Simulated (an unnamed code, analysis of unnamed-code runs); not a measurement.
# Capture and optical transitions at V_O (site 2) in Li3VO4 (Pmn2_1) (+1/0)

Aim: the energy curves of two charge states of V_O (site 2) in Li3VO4 (Pmn2_1) along the line between their structures, and what follows for transitions and capture. Model: a cell of 64 host atoms with 1 O taken out, both states relaxed beforehand.

Method: plane-wave PAW DFT, r2SCAN; two charge states of a defect supercell on the line between their minima, with what follows for optical transitions and capture, in the unnamed code.

Report form: the programs' logs are mostly left out.

## Step 1: The starting structure

The cell holds 63 atoms: 24 Li, 8 V and 31 O. Cell: a = 9.645 Å, b = 9.645 Å, c = 9.645 Å, α = 98.7°, β = 111.7°, γ = 118.6°. It derives from Li3VO4 (space group Pmn2_1). Nearest the centre at fractional (0.370, 0.555, 0.316): V30 at 1.92 Å, Li10 at 2.06 Å, Li5 at 2.08 Å, Li20 at 2.17 Å, O62 at 2.79 Å, O50 at 2.83 Å, O45 at 2.84 Å, Li17 at 2.97 Å.

The host's dielectric constants go in as inputs: (3.25, 3.13, 3.33) for the electrons alone, (6.65, 6.29, 7.70) with the ions, from a response run on this crystal (DFPT, PBEsol) at that run's own cell.

The cell's shortest repeat is 9.6 Å.

Found beforehand by place-levels on the two relaxed states: the level (+1/0) lies 3.07 eV above the valence top of a gap of 4.45 eV (r2SCAN).

## Step 2: Charge 0 at its own minimum

This point is the zero of the line: the relaxed structure of the state that holds the electron.

File cc1.q0.l0/input.yaml:

```yaml
crystal:
  lattice:
    - [-6.2844869, 5.41217484, 4.92432157]
    - [6.2844869, -5.41217484, 4.92432157]
    - [6.2844869, 5.41217484, -4.92432157]
  atoms:
    - { symbol: Li, position: [0.33816998571, 0.12596533448, 0.45809716076] }
    - { symbol: Li, position: [0.33982243404, 0.62702690377, 0.95768892126] }
    - { symbol: Li, position: [0.83987357246, 0.12695126758, 0.95886334804] }
    - { symbol: Li, position: [0.8386836529, 0.62778697201, 0.45760562964] }
    - { symbol: Li, position: [0.41703036453, 0.3660165567, 0.28569678564] }
    - { symbol: Li, position: [0.4210557474, 0.8809768509, 0.79328678286] }
    - { symbol: Li, position: [0.92347074261, 0.38069284246, 0.79426269703] }
    - { symbol: Li, position: [0.92248091712, 0.8795997812, 0.29193988653] }
    - { symbol: Li, position: [0.42104940703, 0.12638854372, 0.03872193621] }
    - { symbol: Li, position: [0.41701377205, 0.62994855403, 0.54963842413] }
    - { symbol: Li, position: [0.92248465148, 0.12916167645, 0.54152109721] }
    - { symbol: Li, position: [0.92354136756, 0.62781012677, 0.04144442392] }
    - { symbol: Li, position: [0.3382165498, 0.37873144204, 0.71084237214] }
    - { symbol: Li, position: [0.33980022815, 0.88075432807, 0.21142727133] }
    - { symbol: Li, position: [0.83986849756, 0.37965042856, 0.21156514986] }
    - { symbol: Li, position: [0.83865895299, 0.87970451786, 0.70954974663] }
    - { symbol: Li, position: [0.08890426854, 0.25324914024, 0.33428594041] }
    - { symbol: Li, position: [0.08862995821, 0.75362277474, 0.83363656357] }
    - { symbol: Li, position: [0.59095899838, 0.25496915366, 0.83462820219] }
    - { symbol: Li, position: [0.60609260744, 0.77364090625, 0.33111667329] }
    - { symbol: Li, position: [0.17171210705, 0.2536778465, 0.91712024552] }
    - { symbol: Li, position: [0.17173368029, 0.75323514188, 0.41669033021] }
    - { symbol: Li, position: [0.67200980111, 0.25463530704, 0.41659802059] }
    - { symbol: Li, position: [0.67203330193, 0.75405270184, 0.9160028453] }
    - { symbol: V, position: [0.08458340806, -0.00265182139, 0.08406061128] }
    - { symbol: V, position: [0.08457799549, 0.49914446464, 0.58587535438] }
    - { symbol: V, position: [0.5856433159, -0.0008423389, 0.58470610129] }
    - { symbol: V, position: [0.58564454723, 0.49956776719, 0.08512028625] }
    - { symbol: V, position: [0.16569425217, -0.00094932496, 0.66529389903] }
    - { symbol: V, position: [0.14145958152, 0.49324606374, 0.14682243667] }
    - { symbol: V, position: [0.66682314326, 0.00146886988, 0.16398578753] }
    - { symbol: V, position: [0.66342579067, 0.49886310069, 0.66317748839] }
    - { symbol: O, position: [0.21505368163, 0.1646200842, 0.2721782239] }
    - { symbol: O, position: [0.21538112315, 0.66729467541, 0.77245571326] }
    - { symbol: O, position: [0.71623219856, 0.16570058468, 0.77218371994] }
    - { symbol: O, position: [0.71478564463, 0.66741240735, 0.27297534298] }
    - { symbol: O, position: [0.41410461101, 0.32438544456, 0.08557055792] }
    - { symbol: O, position: [0.41411679854, 0.82717716774, 0.58836221849] }
    - { symbol: O, position: [0.91210529021, 0.32560386124, 0.58656362744] }
    - { symbol: O, position: [0.91212084101, 0.82416879932, 0.08512189546] }
    - { symbol: O, position: [0.21506750263, 0.44151562418, 0.54909335377] }
    - { symbol: O, position: [0.21537546494, 0.9415483001, 0.04672218309] }
    - { symbol: O, position: [0.71624372867, 0.44268489305, 0.0491684348] }
    - { symbol: O, position: [0.7147847922, 0.94043532194, 0.54601020247] }
    - { symbol: O, position: [0.15192839532, 0.44150505685, 0.9743606908] }
    - { symbol: O, position: [0.14544763214, 0.94154147923, 0.47800989585] }
    - { symbol: O, position: [0.64203042142, 0.44146534106, 0.47479911073] }
    - { symbol: O, position: [0.64609780387, 0.94202580263, 0.97664156151] }
    - { symbol: O, position: [0.14547315601, 0.1661059715, 0.70254348623] }
    - { symbol: O, position: [0.1519663553, 0.67618877293, 0.20908690263] }
    - { symbol: O, position: [0.64610044564, 0.16809413176, 0.20269175208] }
    - { symbol: O, position: [0.64201267414, 0.66582649311, 0.69920485473] }
    - { symbol: O, position: [0.37087443564, 0.05390812665, 0.81560455532] }
    - { symbol: O, position: [0.86834623766, 0.05082418786, 0.31615712803] }
    - { symbol: O, position: [0.86820821155, 0.55356093505, 0.81324547879] }
    - { symbol: O, position: [0.49075413167, 0.05550240466, 0.43588894351] }
    - { symbol: O, position: [0.49077007101, 0.55350151104, 0.933890584] }
    - { symbol: O, position: [0.98846810754, 0.05163992823, 0.93386173787] }
    - { symbol: O, position: [0.98847115717, 0.55323802446, 0.43548541159] }
    - { symbol: O, position: [0.49030504066, 0.32549517832, 0.66342047119] }
    - { symbol: O, position: [0.49070027172, 0.82831054696, 0.16102009786] }
    - { symbol: O, position: [0.99017267296, 0.32128987362, 0.16751639749] }
    - { symbol: O, position: [0.9907070394, 0.82552623791, 0.663832948] }
  host:
    repeats: [1, 1, 1]
    atoms:
      - { symbol: Li, position: [0.33880378, 0.1286478, 0.4576723] }
      - { symbol: Li, position: [0.33880378, 0.6286478, 0.9576723] }
      # ... 62 more atoms of the perfect host
basis:
  ecutwfc: 500
  xc_grid: 2
hamiltonian:
  xc: r2scan
kpoints:
  mp_grid: { grid: [1, 1, 1] }
scf:
  occupations: { method: fermi_dirac, width: 0.01 }
  max_iter: 80
output:
  forces: true
  charged_corrections:
    epsilon: [3.25, 3.13, 3.33]
    static_epsilon: [6.65, 6.29, 7.7]
    defect_position: [0.370267, 0.554611, 0.315656]
  eigenvalues: true
checkpoint:
  read: "../q0.relax_smeared.run"
  write: "../cc1.q0.l0.run"
  compress: false
  write_wavefunctions: false
  write_every: 100000
```

Run with:

```bash
$ dft run input.yaml --threads 4 --pin off --max-ram 7536MiB --backend cpu --events-out ev --progress --plain --runs-dir out
```

Elapsed: 3.5 s, on 4 threads of Intel Xeon Platinum 8488C (Sapphire Rapids), shared host; peak memory 1.2 GiB.

## Step 3: Single points along the line

To see how much energy the lattice takes up, both states are solved on one line of structures that joins their minima and runs past them.

Structures on the straight line R(λ) = R₀ + λ (R₁ − R₀), with the centre of mass held: λ = 0 is the minimum of charge 0, λ = 1 that of charge +1. Each run starts from a saved state.

One of them, charge +1, moment 1, at λ = -0.5:

The input cc1.qp1_M1.lm0.5/input.yaml repeats cc1.q0.l0/input.yaml but for the atoms, which stand at λ = -0.5, and these sections:

```yaml
total_charge: 1
magnetization:
  spin_polarized: true
  initial_magnetization: 1
  spin_locking: { lock_magnetization: hard }
output:
  forces: true
  charged_corrections:
    epsilon: [3.25, 3.13, 3.33]
    static_epsilon: [6.65, 6.29, 7.7]
    defect_position: [0.370267, 0.554611, 0.315656]
checkpoint:
  read: "../qp1_M1.relax_smeared.run"
  write: "../cc1.qp1_M1.lm0.5.run"
  compress: false
  write_wavefunctions: false
  write_every: 100000
```

It took 20 s on 4 threads; peak memory 1.9 GiB; 75 s of CPU time.

One of them, charge 0, at λ = -0.5:

The input cc1.q0.lm0.5/input.yaml has the atoms of cc1.qp1_M1.lm0.5/input.yaml; these sections differ:

```yaml
checkpoint:
  read: "../q0.relax_smeared.run"
  write: "../cc1.q0.lm0.5.run"
  compress: false
  write_wavefunctions: false
  write_every: 100000
```

Left out against it: total_charge and magnetization.

It took 8.2 s on 4 threads; peak memory 1.2 GiB; 30 s of CPU time.

Energies over each state's lowest point (eV):

```csv
λ,Q (amu½ Å),"charge +1, moment 1",charge 0
-0.5,-0.869,1.1209,0.1324
-0.25,-0.435,0.7586,0.0317
0,0.000,0.4743,0.0000
0.25,0.435,0.2616,0.0290
0.5,0.869,0.1146,0.1109
0.75,1.304,0.0284,0.2385
1,1.739,0.0000,0.4069
1.25,2.173,0.0293,0.6140
1.5,2.608,0.1205,0.8631
```

The 18 points took 3.9 min together, 10 s each at the median.

On a common scale the upper curve is charge +1 with an electron at the conduction bottom, so its minimum is set 1.39 eV (gap less level) over that of charge 0.

## Step 4: The curves put together

Each curve is fitted by a parabola E = ½ Ω² Q² through its own minimum; ħΩ is the phonon energy of the one effective mode and S = relaxation energy / ħΩ its Huang–Rhys factor.

ΔQ = 1.739 amu½ Å, ΔR = 0.592 Å, so the mode's mass is 8.6 amu. Point groups read at 0.1 Å tolerance: m (lower state), m (upper state).

```csv
state,ħΩ (meV),relaxation energy (eV),S,largest miss of the parabola (meV)
"charge +1, moment 1",36.8,0.474,12.88,17.3
charge 0,32.9,0.407,12.36,34.5
```

The fit is rough: for the lower state it misses by up to 34 meV, the two points next to the minimum give ħΩ = 37 meV, and relaxation energy and ΔQ alone give 34 meV.

Move from the lower to the upper state's minimum by atom:

```csv
atom,x (Å),y (Å),z (Å),size
Li20,0.000,0.083,0.377,0.386
Li5,-0.166,0.177,-0.046,0.247
Li10,0.166,0.177,-0.046,0.247
O54,0.000,-0.003,-0.100,0.100
Li17,0.000,0.024,-0.086,0.089
Li12,0.026,-0.057,-0.013,0.064
Li7,-0.026,-0.057,-0.013,0.064
O52,0.010,0.055,0.014,0.058
O47,-0.010,0.055,0.014,0.058
O50,-0.027,-0.037,-0.027,0.053
O45,0.027,-0.037,-0.027,0.053
V31,0.000,-0.027,-0.042,0.050
```

## Step 5: Vertical changes of charge, corrected

In an optical transition the ions can't follow, so only the electrons screen the change of charge; place-levels corrects the end points with that in mind.

File cc1.vertical.yaml:

```yaml
host:
  run: host.point.run
  levels_from: { run: edges.point.run }
states: [qp1_M1.point.run, q0.point.run]
geometry_from:
  qp1_M1.point.run: qp1_M1.relax_smeared.run
  q0.point.run: q0.relax_smeared.run
  host.point.run: host.relax.run
  cc1.qp1_M1.l1.run: qp1_M1.relax_smeared.run
  cc1.q0.l0.run: q0.relax_smeared.run
chemical_potentials:
  O:
    energy: -565.983079
    dataset: "<sha256 of the dataset>"
epsilon: [3.25, 3.13, 3.33]
static_epsilon: [6.65, 6.29, 7.7]
vertical:
  - { from: cc1.qp1_M1.l1.run, to: cc1.q0.l1.run, alignment: { sites: { defect_position: [0.370267, 0.554611, 0.315656] } } }
  - { from: cc1.q0.l0.run, to: cc1.qp1_M1.l0.run, alignment: { sites: { defect_position: [0.370267, 0.554611, 0.315656] } } }
```

Run with:

```bash
$ dft place-levels cc1.vertical.yaml -- --threads 4 --pin off --max-ram 7536MiB
```

Wall time 0.31 s (4 threads).

Vertical changes of charge, corrected (eV). The first two columns give the cost with the electron taken from or given to that edge; the vertical level is the first column, with its sign turned where an electron leaves. One-particle levels count from the valence top, with their correction in brackets; a star marks one that the program finds not clear of the host's bands.

```csv
charges,"cost, electron at the valence top","cost, electron at the conduction bottom",correction,"one-particle level, first charge",second charge
+1 to 0,3.83,-0.62,0.16,3.06 (-0.51),4.50 (+0.84) *
0 to +1,-2.21,2.24,0.58,3.08 (+0.13),1.36 (-1.29)
```

## Step 6: Orbitals for the electron–phonon coupling

The coupling needs overlaps of orbitals at neighbouring structures, which the program takes from norm-conserving runs with a tight threshold. They are made at the minimum of charge 0, the less charged state, and at four steps along the line, two short and two twice as long. The cutoff is set under the files' recommended 1290 eV to save time; its effect on the coupling is not tested here.

The input cc1.nc0/input.yaml has the atoms of cc1.q0.l0/input.yaml; these sections differ:

```yaml
crystal:
  symmetry: { detect: false }
basis:
  xc_grid: 2
  ecutwfc: 820
hamiltonian:
  xc: r2scan
  pseudopotentials: { kind: nc }
scf:
  occupations: { method: fermi_dirac, width: 0.01 }
  max_iter: 120
  lower_state_search: "off"
  n_extra_bands: 69
  convergence: { dr2_threshold: "1.0e-12 eV" }
output:
  orbitals: { bands: [v30, c30], seedname: "../cc1.nc0" }
  eigenstates: { localisation: true }
checkpoint:
  write: "../cc1.nc0.run"
  compress: false
  write_wavefunctions: true
  write_every: 100000
```

Left out against it: crystal.host.

Run with:

```bash
$ dft run input.yaml --threads 4 --pin off --max-ram 7536MiB --backend cpu --events-out ev --progress --plain --runs-dir out
```

The job ended after 29 s (4 threads; peak memory 2 GiB).

Levels next to the filling edge (bands from 0):

```csv
spin,band,energy (eV),occupation,spread over (atoms)
both,175,2.449,2.00,18.3
both,176,2.491,2.00,16.0
both,177,2.529,2.00,19.0
both,178,2.539,2.00,28.8
both,179,2.591,2.00,15.0
both,180,5.739,2.00,2.6
both,181,7.173,0.00,10.6
both,182,7.176,0.00,8.5
both,183,7.224,0.00,8.4
both,184,7.231,0.00,7.7
both,185,7.231,0.00,8.8
```

The displaced runs:

```csv
Q (amu½ Å),outcome,energy less the first (meV),time
-0.0901,converged,0.29,21 s
-0.0450,converged,-0.19,20 s
0.0450,converged,0.83,20 s
0.0901,converged,2.30,23 s
```

## Step 7: The coupling

The slope of the matrix element between the defect level and the band-edge states, along the line, is the coupling that drives capture.

File cc1.yaml:

```yaml
reference: cc1.nc0.orbitals
displaced: [cc1.nc1.orbitals, cc1.nc2.orbitals, cc1.nc3.orbitals, cc1.nc4.orbitals]
states: [v8, c8]
```

Run with:

```bash
$ dft overlap-orbitals cc1.yaml
```

The job ended after 0.17 s (4 threads).

W = d⟨defect|H|band⟩/dQ in eV amu⁻½ Å⁻¹, root mean square over the states named: the first spread-out states under and over the defect level, with partners within 0.06 eV, five at most; they need not be the host's band edges:

```csv
carrier,spin,defect level,edge states,|W|,|W| with the projectors' correction,fit error,slope of the defect level (same unit)
hole,both,v1,v2 v3,0.00574,0.00526,1.1e-6,0.518
electron,both,v1,c1 c2 c3 c4 c5,0.0252,0.0253,2.4e-6,0.518
```

The largest couplings of the defect level to single states of the window: c1 (+1.43 eV) 0.049, v7 (-3.29 eV) 0.037, c3 (+1.49 eV) 0.024, c5 (+1.49 eV) 0.013, c6 (+1.52 eV) 0.012.

[end of part 1 of 2]

[Logs are printed without paths, hosts, clocks, repeated set-up lines and the standing remarks that a program may print on its own settings, such as how far it seeks lower states.]

[Hosts, paths, dates, database ids (printed as entryN), source tags and the programs' standing remarks are cut or masked in the printed files.]

[For some hosts the program warned that the k-mesh of the response run may be too coarse for force constants and the static dielectric constant; such warnings are not shown here.]
